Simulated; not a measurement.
# GaN (F-43m): C_N, q = 0, part 2 of 2

Aim: the structure, spin and electronic states of C_N in GaN (F-43m) with charge 0. The model is a cell of 54 host atoms with 1 N taken out and 1 C put in.

Plane-wave PAW DFT, r2SCAN; relaxation and single points of a defect supercell.

So far: The starting structure; Relaxing the atoms, r2SCAN.

## 3. Single point

Level of this step: plane-wave PAW DFT, r2SCAN; single point of a neutral defect supercell on the structure relaxed with r2SCAN; PAW set soft_1.

This run also reports how far each state near the gap is spread, and the spin density at the nuclei.

Contents of q0_M1.point/input.yaml:

```yaml
crystal:
  checkpoint: "../q0_M1.relax.run"
  host: checkpoint
basis:
  ecutwfc: 500
  xc_grid: 2
hamiltonian:
  xc: r2scan
  pseudopotentials: { kind: paw, paw: { folder: soft_1 } }
kpoints:
  mp_grid: { grid: [2, 2, 2], shift: [0.5, 0.5, 0.5] }
magnetization:
  spin_polarized: true
  initial_magnetization: 1
  spin_locking: { lock_magnetization: hard }
scf:
  occupations: { method: fermi_dirac, width: 0.01 }
  max_iter: 60
output:
  forces: true
  eigenvalues: true
  charged_corrections:
    epsilon: 6.0
    static_epsilon: 10.56
    defect_position: [0.416667, 0.416667, 0.416667]
  eigenstates: { localisation: true }
  populations: true
  efg: {}
checkpoint:
  read: "../q0_M1.relax.run"
  write: "../q0_M1.point.run"
  compress: false
  write_wavefunctions: false
  write_every: 100000
```

Command:

```sh
$ dft run input.yaml --threads 4 --pin off --max-ram 15073MiB --backend cpu --events-out ev --progress --plain --runs-dir out
```

Numbers of over 12 decimals in the logs are rounded to 6 here.

Log:

```text
[...]
crystal.checkpoint: the structure is that of <dir>, a `relax` run, at its step 19: its result, under r2scan at a charge of 0 e; 54 atoms read, 0 with a starting moment; crystal.structure_sha256 for this input is
[...]
Crystal: 54 atoms, lattice volume = 614.353 Å³
Basis set: ecut = 500 eV, 15593 PW (Γ), exchange–correlation on 144×144×144 points (8 copies of the dense FFT grid, shifted against one another)
Bands: 297, of which v1, the nominal top of the filled ones, is band 243 counted from 1 (242 counted from 0)
Symmetry: 1 space group operations
[...]
k-points: 4 of 8 (time reversal used)
[...]
Stability of the state it starts from, as read at its close in the collinear treatment: not read, because the mixer in use, unlike msr1, does not test its closes by its own steps (another_mixer); its run was given moments
Starting moments: Σ|m| = 1 μB on 54 of 54 sites; this step starts from the density that it was given
[...]
SCF iter   1: F=—  HF=-112625.212797 eV  |F-HF|=—  |Δ(HF+E_count)|=         —  Δρ=8.32e-4 (↑8.87e-7 ↓8.32e-4)  dr2=3.90e-3  dr2_τ=3.77e-5  dr2_m=9.75e-4  M=1.000 μB ∫|m|=1.180 μB  β_m=1.20  ethr=8.04e-7  ⟨swp⟩=1.0  Hψ=6608  notcnv=0
[...]
spin=Collinear: Kerker preconditioning applied to the charge; magnetization (m = ρ↑ − ρ↓) channel mixes plain (no charge-response kernel on spin).
SCF iter   2: F=—  HF=-112625.215842 eV  |F-HF|=—  |Δ(HF+E_count)|=   3.05e-3  Δρ=6.82e-4 (↑2.86e-4 ↓6.82e-4)  dr2=5.97e-3  dr2_τ=1.73e-5  dr2_m=2.86e-4  M=1.000 μB ∫|m|=1.183 μB  β_m=1.20  ethr=8.04e-7  ⟨swp⟩=2.5  Hψ=4581  notcnv=0  κ⁻¹=1.0e0(r=1)
[...]
SCF iter  15: F=-112625.215651 eV  HF=-112625.215651 eV  |F-HF|=2.47e-9  |Δ(HF+E_count)|=   1.43e-8  Δρ=7.20e-7 (↑7.20e-7 ↓6.88e-7)  dr2=6.78e-9  dr2_τ=3.82e-11  dr2_m=7.62e-11  M=1.000 μB ∫|m|=1.185 μB  ethr=7.17e-12  ⟨swp⟩=3.2  Hψ=6222  notcnv=0
SCF 1 converged in 15 iterations: F = -112625.215651 eV  dr2 = 6.78e-9
[...]
this state was not tested for a lower state beside it, because the mixer in use, unlike msr1, does not test its closes by its own steps (another_mixer; see scf.mixing.algorithm and scf.lower_state_search)
SCF converged after 15 iterations
Magnetization: 1.0000 μB (243.0000 up, 242.0000 down)
Absolute magnetization: 1.1851 μB (∫|ρ↑−ρ↓|, with the PAW one-centre terms)
[...]
Per-site moments (μB) at R_I (Å): [(1.0915300045076707e-5, 0.803234), (0.00874598, 0.801260), (0.00237938, 0.799239), [... 51 left out ...]
Free energy (F): -112625.215651 eV
[...]
Internal energy: -112625.213935 eV  (E = F + TS)
E sigma→0 (E₀):  -112625.214793 eV
Entropy (-TS):   -0.001716 eV (-0.032 meV/atom)
Fermi energy:    9.669233 (↑ 10.935764, ↓ 9.669233) eV
[...]
--- Forces (eV/Å), atoms counted from 1 ---
  atom   1  Ga    -0.00578630    -0.00587382     0.00399955
  atom   2  N      0.02310863     0.01011027    -0.02867751
  [... 9 atoms left out ...]
  atom  12  N      0.03937668     0.01027147    -0.02358513
  [... 3 atoms left out ...]
  atom  16  N     -0.00171802     0.00034353    -0.02352389
  [... 7 atoms left out ...]
  atom  24  N      0.00399772     0.05127347    -0.04477543
  [... 2 atoms left out ...]
  atom  27  Ga     0.01059899     0.00512657     0.00866167
  atom  28  C      0.15251967     0.02781244    -0.15584450
  atom  29  Ga    -0.12997332    -0.08252308     0.03689735
  [... 2 atoms left out ...]
  atom  32  N      0.03763899    -0.04201608     0.02381144
  atom  33  Ga    -0.12409645     0.05060813     0.10903335
  [... 6 atoms left out ...]
  atom  40  N      0.03764399    -0.03694379    -0.03613923
  [... 4 atoms left out ...]
  atom  45  Ga    -0.01302880    -0.03955324     0.15844564
  [... 9 atoms left out ...]
  max |Σ_I F_I| component: 2.68e-3 eV/Å
--- PAW observables at the nuclei: V_zz in 10²¹ V/m², potentials from the cell's mean, atoms counted from 1 ---
  [... 22 lines on atoms farther from the defect left out ...]
  atom  12  N  V_zz =    +0.169527   η = 0.4713   by run symmetry: allowed
            electrostatic potential = -517.831567 V   contact ρ = 1412.493723 e/Å³   contact ρ_s (e/Å³): all electrons +0.031667, valence +0.085796
  [... 6 lines on atoms farther from the defect left out ...]
  atom  16  N  V_zz =    +0.690091   η = 0.2457   by run symmetry: allowed
[...]
atom  24  N  V_zz =    +0.797796   η = 0.2935   by run symmetry: allowed
[...]
atom  27  Ga V_zz =    -7.320007   η = 0.0244   by run symmetry: allowed
[...]
atom  28  C  V_zz =    -1.892268   η = 0.9239   by run symmetry: allowed
[...]
atom  29  Ga V_zz =    -3.335892   η = 0.6646   by run symmetry: allowed
[...]
atom  32  N  V_zz =    +0.855816   η = 0.2441   by run symmetry: allowed
[...]
atom  33  Ga V_zz =    -2.338085   η = 0.7534   by run symmetry: allowed
[...]
atom  40  N  V_zz =    +0.635464   η = 0.2745   by run symmetry: allowed
[...]
atom  45  Ga V_zz =    -4.457250   η = 0.2802   by run symmetry: allowed
[...]
--- Band table (eV; the first three rows and the last of 8) ---
[...]
[... further k-points left out ...]
--- Löwdin populations: 54 sites ---
  site symbol       q [e]    m [muB]
     0     Ga     12.1629    -0.0006
     1      N      5.8036     0.0116
  [... 9 atoms left out ...]
    11      N      5.7946     0.0473
  [... 3 atoms left out ...]
    15      N      5.7872     0.0775
  [... 7 atoms left out ...]
    23      N      5.7828     0.0888
  [... 2 atoms left out ...]
    26     Ga     12.2270    -0.0167
    27      C      4.8065     0.4082
    28     Ga     12.2181     0.0002
  [... 2 atoms left out ...]
    31      N      5.7833     0.0886
    32     Ga     12.2123     0.0077
  [... 6 atoms left out ...]
    39      N      5.7862     0.0800
  [... 4 atoms left out ...]
    44     Ga     12.2183    -0.0029
  [... 9 atoms left out ...]
  spilling = 0.001621 (of n_electrons = 485.000000)
```

Wall time 4.4 min (4 threads of Arm Neoverse V1, shared host); peak memory 5 GiB; 17 min of CPU time.

From eigenstates.tsv, first k-point; energies on the run's zero. The participation number counts the atoms that a state is spread over, of 54; bands count from 0.

| spin | band | energy (eV) | occupation | participation | largest share on | share |
| --- | --- | --- | --- | --- | --- | --- |
| down | 235 | 8.668 | 1.00 | 31.3 | N44 | 0.05 |
| down | 236 | 8.805 | 1.00 | 30.5 | N54 | 0.06 |
| down | 237 | 8.816 | 1.00 | 30.4 | N54 | 0.06 |
| down | 238 | 9.139 | 1.00 | 27.9 | C28 | 0.06 |
| down | 239 | 9.165 | 1.00 | 28.1 | N38 | 0.05 |
| down | 240 | 9.189 | 1.00 | 7.7 | C28 | 0.31 |
| down | 241 | 9.762 | 0.00 | 9.9 | C28 | 0.26 |
| down | 242 | 9.891 | 0.00 | 8.2 | C28 | 0.29 |
| down | 243 | 12.369 | 0.00 | 52.7 | N2 | 0.02 |
| down | 244 | 14.073 | 0.00 | 51.6 | Ga35 | 0.03 |
| down | 245 | 14.077 | 0.00 | 52.3 | Ga17 | 0.03 |
| up | 237 | 8.755 | 1.00 | 30.6 | N18 | 0.05 |
| up | 238 | 9.021 | 1.00 | 24.9 | C28 | 0.12 |
| up | 239 | 9.055 | 1.00 | 25.9 | C28 | 0.10 |
| up | 240 | 9.098 | 1.00 | 8.1 | C28 | 0.30 |
| up | 241 | 9.466 | 1.00 | 21.3 | C28 | 0.14 |
| up | 242 | 9.526 | 1.00 | 16.2 | C28 | 0.18 |
| up | 243 | 12.345 | 0.00 | 52.8 | N2 | 0.02 |
| up | 244 | 14.064 | 0.00 | 53.0 | Ga35 | 0.02 |
| up | 245 | 14.069 | 0.00 | 50.9 | Ga17 | 0.03 |
| up | 246 | 14.075 | 0.00 | 50.8 | Ga41 | 0.02 |
| up | 247 | 14.147 | 0.00 | 49.5 | Ga53 | 0.03 |

Löwdin populations of the atoms near the centre, and their excess over far atoms of the same element, which can also hold differences between inequivalent host sites (the log counts sites from 0):

| atom | distance from the centre (Å) | electrons | excess |
| --- | --- | --- | --- |
| C28 | 0.03 | 4.806 | - |
| Ga27 | 1.95 | 12.227 | 0.063 |
| Ga29 | 1.96 | 12.218 | 0.054 |
| Ga45 | 1.96 | 12.218 | 0.054 |
| Ga33 | 1.96 | 12.212 | 0.048 |
| N24 | 3.18 | 5.783 | -0.021 |
| N32 | 3.18 | 5.783 | -0.021 |
| N12 | 3.19 | 5.795 | -0.010 |

The largest moments in the atoms' spheres: C28 0.25, N24 0.07, N32 0.07, N40 0.06, N16 0.06, N44 0.04 μB.

Contact couplings A = (2/3) μ0 ge μB gN μN ρs / (2S h), for each element's most abundant magnetic isotope:

| atom | isotope | distance from the centre (Å) | contact spin density (e/Å³) | A (MHz) |
| --- | --- | --- | --- | --- |
| Ga27 | 69Ga | 1.95 | -0.613 | -97.8 |
| Ga45 | 69Ga | 1.96 | -0.599 | -95.4 |
| Ga29 | 69Ga | 1.96 | -0.584 | -93.1 |
| Ga33 | 69Ga | 1.96 | -0.576 | -91.9 |
| Ga19 | 69Ga | 4.90 | -0.410 | -65.3 |
| Ga3 | 69Ga | 4.90 | -0.371 | -59.1 |
| C28 | 13C | 0.03 | 0.254 | 42.2 |
| Ga7 | 69Ga | 4.90 | -0.244 | -38.8 |
| Ga41 | 69Ga | 3.72 | -0.180 | -28.7 |
| Ga49 | 69Ga | 3.73 | -0.162 | -25.8 |

From the caveats of place-levels on the r2SCAN run of this state at a 2×2×2 shifted mesh, each cut to its opening words:

- charge 0 (1 μB): flagged: stability check not made

## 4. What came out

```yaml
charge: 0
total_moment: 1.00 μB, locked in the input
energy_gained_in_the_first_finished_relaxation_of_this_state_as_set_up: 1.20 eV, from the randomly displaced start
largest_displacement_from_the_ideal_sites: 0.03 Å
neighbours_of_c28: Ga 1.93, Ga 1.95, Ga 1.97, Ga 1.98, N 3.18, N 3.18, N 3.18, N 3.18, N 3.18, N 3.19, N 3.19, N 3.21, N 3.21, N 3.21 Å
move_of_c28_off_its_site: 0.03 Å
states_at_the_filling_edge: filled in part
largest_moment_in_an_atom_s_sphere: 0.25 μB on C28
```

**Reading.** At charge 0 the cell relaxes by 1.20 eV from its start (a figure that depends in part on that start) in its first finished relaxation; after the last one (r2SCAN) atoms stand up to 0.03 Å from the ideal sites. place-levels (r2SCAN) holds charge 0 at 1 μB, and puts (+1/0) at -0.08 eV (with band filling) and (0/−1) at 0.52 eV above the valence top, with a gap of 2.17 eV. The energy fell by 1.198 eV from the randomly displaced start; against the sites as typed, Ga29 ends farthest off, by 0.03 Å, once the mean shift is taken out. Under r2SCAN at a 2×2×2 shifted mesh, some levels at the filling edge are filled in part, under a smearing of 0.01 eV. Keep in mind: r2SCAN makes the gap too small and tends to spread out bound carriers; force components of up to 0.16 eV/Å remain in a run at the final settings.

[Logs are printed without paths, hosts, clocks, repeated set-up lines and the standing remarks that a program may print on its own settings, such as how far it seeks lower states.]

[Hosts, paths, dates, database ids (printed as entryN), source tags and the programs' standing remarks are cut or masked in the printed files.]

[A defect's name tells the site on which it was built; relaxed atoms can leave that site.]

[For some hosts the program warned that the k-mesh of the response run may be too coarse for force constants and the static dielectric constant; such warnings are not shown here.]
